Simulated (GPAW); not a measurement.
**Quasiparticle gap of Bi2Te3 (Tellurobismuthite) in GPAW**

How does a plane-wave GW calculation on Bi2Te3 (Tellurobismuthite) run from the first input to the gap?

Calculated with GPAW 26.7.0; LDA and many-body steps on it, plane waves.

**The experiments to reproduce.**

- Gap 170 meV: fundamental gap, upper end of quoted experimental range; earlier experiments; bulk crystal (quoted in “Bulk Band Structure of Bi2Te3”, 2014, arxiv:1403.3050).

- Gap 145 meV: indirect bulk gap, separation between bulk valence band and bulk conduction band from ARPES; ARPES (He I, 21.2 eV); 300 K; film (10 quintuple layer MBE film, air-exposed for 5 min so that the conduction band is occupied) on BaF2 (111) (“Intrinsic conduction through topological surface states of insulating Bi2Te3 epitaxial thin films”, 2014, arxiv:1410.1356).

- Gap 175 ± 10 meV: direct gap in the mirror planes; Landau level spectroscopy, quoted from earlier work; film (quoted in “Electronic band structure of Sb2Te3”, 2023, arxiv:2312.07402).

- Gap 130 meV: fundamental gap, lower end of quoted experimental range; earlier experiments; bulk crystal (quoted in “Bulk Band Structure of Bi2Te3”, 2014, arxiv:1403.3050).

- Gap 0.14 eV: indirect optical gap from Tauc plot; FTIR optical absorption; 300 K; ceramic (individual Bi2Te3) (“Metavalently bonded tellurides: the essence of improved thermoelectric performance in elemental Te”, 2024, pmc:11014947).

This is a selection; 1 further report is not listed.

Most raw output is cut from this account.

## Step 1: Set-up

The structure is trigonal, space group R-3m (No. 166). Conventional cell: a = 4.386 Å, b = 4.386 Å, c = 30.497 Å, α = 90.00°, β = 90.00°, γ = 120.00°. Nearest to Bi lie 6 Te at 3.07 to 3.25 Å. Te has 6 Bi at 3.25 Å nearest. Nearest to Te lie 3 Bi at 3.07 Å. Farther neighbours and most contacts between anions are not listed.

The cell and positions come from the Crystallography Open Database and are kept as given unless a step says otherwise. Spin-orbit coupling is left out unless a step names it.

## Step 2: Ground state

This step: GPAW 26.7.0; DFT, LDA, plane waves, PAW.

The ground-state density comes first.

run.py

```python
import json
import numpy as np
from gpaw.mpi import world
from ase import Atoms
from gpaw import GPAW, PW, FermiDirac

atoms = Atoms(['Bi', 'Bi', 'Te', 'Te', 'Te'],
    cell=[[2.1930000000, 1.2661291403, 10.1656666667],
      [-2.1930000000, 1.2661291403, 10.1656666667],
      [0.0000000000, -2.5322582807, 10.1656666667]],
    scaled_positions=[[0.4000000000, 0.4000000000, 0.4000000000],
      [0.6000000000, 0.6000000000, 0.6000000000],
      [0.0000000000, 0.0000000000, 0.0000000000],
      [0.2095000000, 0.2095000000, 0.2095000000],
      [0.7905000000, 0.7905000000, 0.7905000000]],
    pbc=(True, True, True))
calc = GPAW(mode=PW(450),
    xc='LDA',
    kpts={'size': (6, 6, 6), 'gamma': True},
    occupations=FermiDirac(0.001),
    nbands=-8,
    convergence={'density': 1e-6, 'bands': -3},
    maxiter=100,
    txt='gs.txt')
atoms.calc = calc
res = {'energy': atoms.get_potential_energy()}
kpts = calc.get_ibz_k_points()
res['kpts'] = kpts
res['eigenvalues'] = [calc.get_eigenvalues(kpt=k) for k in range(len(kpts))]
res['n_electrons'] = calc.get_number_of_electrons()
calc.write('gs.gpw')

if world.rank == 0:
    with open('result.json', 'w') as f:
        json.dump(res, f, default=lambda x: x.tolist())
```

The run is started by

```
> mpirun -n 4 gpaw python run.py
```

Wall time 1.8 min (4 MPI ranks of Arm Neoverse V1, shared host); peak memory 1.3 GiB.

Numbers from this step:

```yaml
total_energy: -23.43 eV
gap: 0.1822 eV
k_of_the_valence_top: 0, 0, 0
k_of_the_conduction_bottom: 0, 0, 0
least_direct_gap: 0.1822 eV
```

The gap is direct, at Γ.

## Step 3: Bands along the symmetry lines

The cheap functional maps the bands first; the places of the edges decide which points the dearer methods must see.

run.py

```python
import json
import numpy as np
from gpaw.mpi import world
from gpaw import GPAW

path = [[0.000000, 0.000000, 0.000000],
    [0.062500, 0.062500, 0.062500],
    [0.125000, 0.125000, 0.125000],
    [0.187500, 0.187500, 0.187500],
    [0.250000, 0.250000, 0.250000],
    [0.312500, 0.312500, 0.312500],
    [0.375000, 0.375000, 0.375000],
    [0.437500, 0.437500, 0.437500],
    [0.500000, 0.500000, 0.500000],
    [0.540374, 0.459626, 0.500000],
    [0.580748, 0.419252, 0.500000],
    [0.621122, 0.378878, 0.500000],
    [0.661496, 0.338504, 0.500000],
    [0.701870, 0.298130, 0.500000],
    [0.742244, 0.257756, 0.500000],
    [0.782618, 0.217382, 0.500000],
    [0.822992, 0.177008, 0.500000],
    [0.500000, -0.177008, 0.177008],
    [0.500000, -0.154882, 0.154882],
    [0.500000, -0.132756, 0.132756],
    [0.500000, -0.110630, 0.110630],
    [0.500000, -0.088504, 0.088504],
    [0.500000, -0.066378, 0.066378],
    [0.500000, -0.044252, 0.044252],
    [0.500000, -0.022126, 0.022126],
    [0.500000, 0.000000, 0.000000],
    [0.437500, 0.000000, 0.000000],
    [0.375000, 0.000000, 0.000000],
    [0.312500, 0.000000, 0.000000],
    [0.250000, 0.000000, 0.000000],
    [0.187500, 0.000000, 0.000000],
    [0.125000, 0.000000, 0.000000],
    [0.062500, 0.000000, 0.000000],
    [0.000000, 0.000000, 0.000000],
    [0.042313, -0.042313, 0.000000],
    [0.084626, -0.084626, 0.000000],
    [0.126939, -0.126939, 0.000000],
    [0.169252, -0.169252, 0.000000],
    [0.211565, -0.211565, 0.000000],
    [0.253878, -0.253878, 0.000000],
    [0.296191, -0.296191, 0.000000],
    [0.338504, -0.338504, 0.000000],
    [0.661496, 0.000000, 0.338504],
    [0.641309, 0.000000, 0.358691],
    [0.621122, 0.000000, 0.378878],
    [0.600935, 0.000000, 0.399065],
    [0.580748, 0.000000, 0.419252],
    [0.560561, 0.000000, 0.439439],
    [0.540374, 0.000000, 0.459626],
    [0.520187, 0.000000, 0.479813],
    [0.500000, 0.000000, 0.500000],
    [0.437500, 0.000000, 0.437500],
    [0.375000, 0.000000, 0.375000],
    [0.312500, 0.000000, 0.312500],
    [0.250000, 0.000000, 0.250000],
    [0.187500, 0.000000, 0.187500],
    [0.125000, 0.000000, 0.125000],
    [0.062500, 0.000000, 0.062500],
    [0.000000, 0.000000, 0.000000]]
calc = GPAW('gs.gpw').fixed_density(kpts=path,
    symmetry='off',
    nbands=34,
    convergence={'bands': 30},
    txt='bands.txt')
res = {}
kpts = calc.get_ibz_k_points()
res['kpts'] = kpts
res['eigenvalues'] = [calc.get_eigenvalues(kpt=k) for k in range(len(kpts))]
res['n_electrons'] = calc.get_number_of_electrons()

if world.rank == 0:
    with open('result.json', 'w') as f:
        json.dump(res, f, default=lambda x: x.tolist())
```

The run is started by

```
> mpirun -n 4 gpaw python run.py
```

Elapsed: 1.9 min, on 4 MPI ranks; peak memory 1.8 GiB.

This step gave:

```yaml
gap: 0.1822 eV
k_of_the_valence_top: 0, 0, 0
k_of_the_conduction_bottom: 0, 0, 0
least_direct_gap: 0.1822 eV
```

The gap is 0.182 eV, as in the run before at this level.

Electronic bands along the path, in eV, zero at the top of the highest filled band:

| point | band 21 | band 22 | band 23 | band 24 | band 25 | band 26 | band 27 | band 28 |
| --- | --- | --- | --- | --- | --- | --- | --- | --- |
| Γ | -1.71 | -0.86 | -0.86 | 0.00 | 0.18 | 0.61 | 0.61 | 1.90 |
| halfway | -1.57 | -0.98 | -0.98 | -0.31 | 0.54 | 0.81 | 0.81 | 1.79 |
| T | -1.43 | -1.15 | -1.15 | -0.49 | 0.78 | 1.09 | 1.09 | 1.59 |
| halfway | -1.68 | -1.52 | -1.23 | -1.22 | 1.52 | 1.96 | 2.01 | 2.14 |
| H2 | -2.58 | -1.95 | -0.98 | -0.78 | 1.13 | 1.40 | 2.47 | 3.18 |
| jump to H0 | -2.58 | -1.95 | -0.98 | -0.78 | 1.13 | 1.40 | 2.47 | 3.18 |
| halfway | -2.37 | -2.19 | -1.81 | -1.58 | 2.11 | 2.15 | 2.68 | 2.76 |
| L | -2.92 | -2.42 | -0.91 | -0.50 | 0.49 | 1.01 | 2.70 | 2.73 |
| halfway | -2.04 | -0.98 | -0.89 | -0.62 | 0.94 | 1.36 | 1.42 | 2.45 |
| Γ | -1.71 | -0.86 | -0.86 | 0.00 | 0.18 | 0.61 | 0.61 | 1.90 |
| halfway | -2.49 | -0.86 | -0.84 | -0.44 | 0.78 | 1.28 | 1.35 | 2.71 |
| S0 | -2.99 | -1.63 | -1.39 | -0.65 | 1.01 | 1.95 | 2.00 | 3.57 |
| jump to S2 | -2.99 | -1.63 | -1.39 | -0.65 | 1.01 | 1.95 | 2.00 | 3.57 |
| halfway | -3.14 | -0.95 | -0.61 | -0.57 | 0.80 | 0.85 | 1.18 | 3.22 |
| F | -2.00 | -1.85 | -1.54 | -0.95 | 0.79 | 1.47 | 2.01 | 2.58 |
| halfway | -1.82 | -1.39 | -1.28 | -1.28 | 1.50 | 1.69 | 1.92 | 2.34 |
| Γ | -1.71 | -0.86 | -0.86 | 0.00 | 0.18 | 0.61 | 0.61 | 1.90 |

## Step 4: Empty states on the mesh, 4×4×4 mesh, 580 bands

The sums over transitions need many empty states on a uniform mesh; this step solves for them.

run.py

```python
import json
import numpy as np
from gpaw.mpi import world
from gpaw import GPAW

calc = GPAW('gs.gpw').fixed_density(kpts={'size': (4, 4, 4), 'gamma': True},
    parallel={'domain': 1, 'band': 1},
    txt='nscf.txt')
calc.diagonalize_full_hamiltonian(nbands=580)
calc.write('full.gpw', mode='all')
res = {}
kpts = calc.get_ibz_k_points()
res['kpts'] = kpts
res['eigenvalues'] = [calc.get_eigenvalues(kpt=k) for k in range(len(kpts))]
res['n_electrons'] = calc.get_number_of_electrons()

if world.rank == 0:
    with open('result.json', 'w') as f:
        json.dump(res, f, default=lambda x: x.tolist())
```

The run is started by

```
> mpirun -n 4 gpaw python run.py
```

Wall time 5 min (4 MPI ranks); peak memory 6.2 GiB.

Numbers from this step:

```
gap                                                           : 0.1822 eV
k of the valence top                                          : 0, 0, 0
k of the conduction bottom                                    : 0, 0, 0
least direct gap                                              : 0.1822 eV
k points computed                                             : 13
lowest point of the top converged band, above the valence top : 116.1423 eV
```

On this mesh the gap is 0.182 eV.

## Step 5: Screening and self-energy, 4×4×4 mesh, 93 bands, screening to 39 eV

G0W0 replaces the xc potential by the self-energy, built once from these orbitals. Only a window of levels is corrected, while the sums run over the empty bands that the input names.

This step: G0W0 on LDA, plane waves, PAW.

run.py

```python
import json
import numpy as np
from gpaw.mpi import world
from gpaw.response.g0w0 import G0W0

gw = G0W0('full.gpw',
    filename='gw',
    kpts=[0],
    bands=(22, 26),
    ecut=39,
    nbands=93,
    integrate_gamma='WS',
    ppa=True)
gw.calculate()
res = {mode: {k: v for k, v in r.items() if k != 'sigma_eskwn'}
       for mode, r in gw.all_results.items()}

if world.rank == 0:
    with open('result.json', 'w') as f:
        json.dump(res, f, default=lambda x: x.tolist())
```

The run is started by

```
> mpirun -n 4 gpaw python run.py
```

It took 12 min on 4 MPI ranks; peak memory 5.9 GiB.

This step gave:

```
G0W0 gap on the points computed              : 0.2454 eV
least direct G0W0 gap on the computed points : 0.2454 eV
Z at the valence top                         : 0.7876
Z at the conduction bottom                   : 0.7965
starting gap on the mesh                     : 0.1822 eV
k of the valence top                         : 0, 0, 0
k of the conduction bottom                   : 0, 0, 0
```

The gap on the mesh goes from 0.18 eV to 0.25 eV, a correction of +0.06 eV.

Limits: finite bands, cutoff and mesh; model gap, bands may invert with spin-orbit coupling; no spin-orbit coupling. v1 is the top filled band, c1 the lowest empty one. The levels before and after the correction (eV, zero at the valence-band top of each column):

|  | conduction bottom | valence top |
| --- | --- | --- |
| Kohn-Sham | 0.18 | 0.00 |
| G0W0 | 0.25 | 0.00 |

|  | level | energy (eV) |
| --- | --- | --- |
| Kohn-Sham | Γ v2 | -0.857 |
| Kohn-Sham | Γ v1 | 0.000 |
| Kohn-Sham | Γ c1 | 0.182 |
| Kohn-Sham | Γ c2 | 0.606 |
| G0W0 | Γ v2 | -1.094 |
| G0W0 | Γ v1 | 0.000 |
| G0W0 | Γ c1 | 0.245 |
| G0W0 | Γ c2 | 0.628 |

## Step 6: Where the time went

Times are wall times on 4 MPI ranks of Arm Neoverse V1, shared host, good to a factor of about two.

| step | time | share | memory (GiB) |
| --- | --- | --- | --- |
| ground state | 1.8 min | 8 % | 1.3 |
| bands along the symmetry lines | 1.9 min | 9 % | 1.8 |
| empty states on the mesh | 5 min | 24 % | 6.2 |
| screening and self-energy | 12 min | 59 % | 5.9 |

## Step 7: Results

- LDA gap: 0.18 eV, direct
- G0W0 gap on the mesh: 0.25 eV
- GW settings: 4×4×4 mesh, 93 bands, screening to 39 eV, Godby-Needs plasmon pole
- known limits: not at the basis limit; model gap, bands may invert with spin-orbit coupling; no spin-orbit coupling

What this shows: G0W0 moves the gap on the mesh from 0.18 eV to 0.25 eV (+0.06 eV), with Z of 0.79 and 0.80 at the edges. Only 1 of the mesh's irreducible points was corrected, so a valley elsewhere could overtake. The dearest step here is «screening and self-energy». Against experiment, by G0W0@LDA: the gap of 0.25 eV lies +0.08 eV from the measured 170 meV (kind not stated, quoted 2014); the gap of 0.25 eV lies +0.10 eV from the measured 145 meV (indirect, 300 K, on BaF2 (111), 2014); the direct gap of 0.25 eV lies +0.07 eV from the measured 175 ± 10 meV (direct, quoted 2023); the gap of 0.25 eV lies +0.12 eV from the measured 130 meV (kind not stated, quoted 2014); the gap of 0.25 eV lies +0.11 eV from the measured 0.14 eV (indirect, 300 K, 2024). An exciton line or allowed optical edge lies below the quasiparticle gap by the binding energy; a forbidden edge can push the onset above it. The calculation has static nuclei and no excitons; a measured gap holds zero-point and thermal motion, which mostly lowers it. With atoms this heavy the missing spin-orbit coupling can matter too. Bands and cutoff are finite, so the gap is not at the basis limit. The miss can reach some tenths of an eV and take either sign; the mesh is an error of its own. These stock PAW sets were not made for GW; the filled d or f shell of Te lies in the frozen core, which bears on start and correction. In the G0W0 run levels were corrected at 1 k point alone, so a gap called «on the mesh» is the least over those, and an edge elsewhere would be missed. Mesh or cutoff lie under what a gap needs, so these runs test behaviour and cost; their gaps are not to be quoted. Where an edge is built on 6p states of lead, bismuth or thallium, scalar-relativistic gaps usually stand too wide, by a few tenths to over one eV. With atoms this heavy and so narrow a gap, spin-orbit coupling can invert the bands. These scalar-relativistic gaps are then model values, not to be set against experiment, and a spin-orbit change taken from DFT can't simply be added.

[Paths, hosts, dates, memory and timing lines, banners, echoed tables and standing remarks are left out of the program output.]

[Logs are printed without paths, hosts, clocks, repeated set-up lines and the standing remarks that a program may print on its own settings, such as how far it seeks lower states.]

[Runs of the session that timed out or met a known fault of the program may be left out.]

[Hosts, paths, dates, database ids (printed as entryN), source tags and the programs' standing remarks are cut or masked in the printed files.]
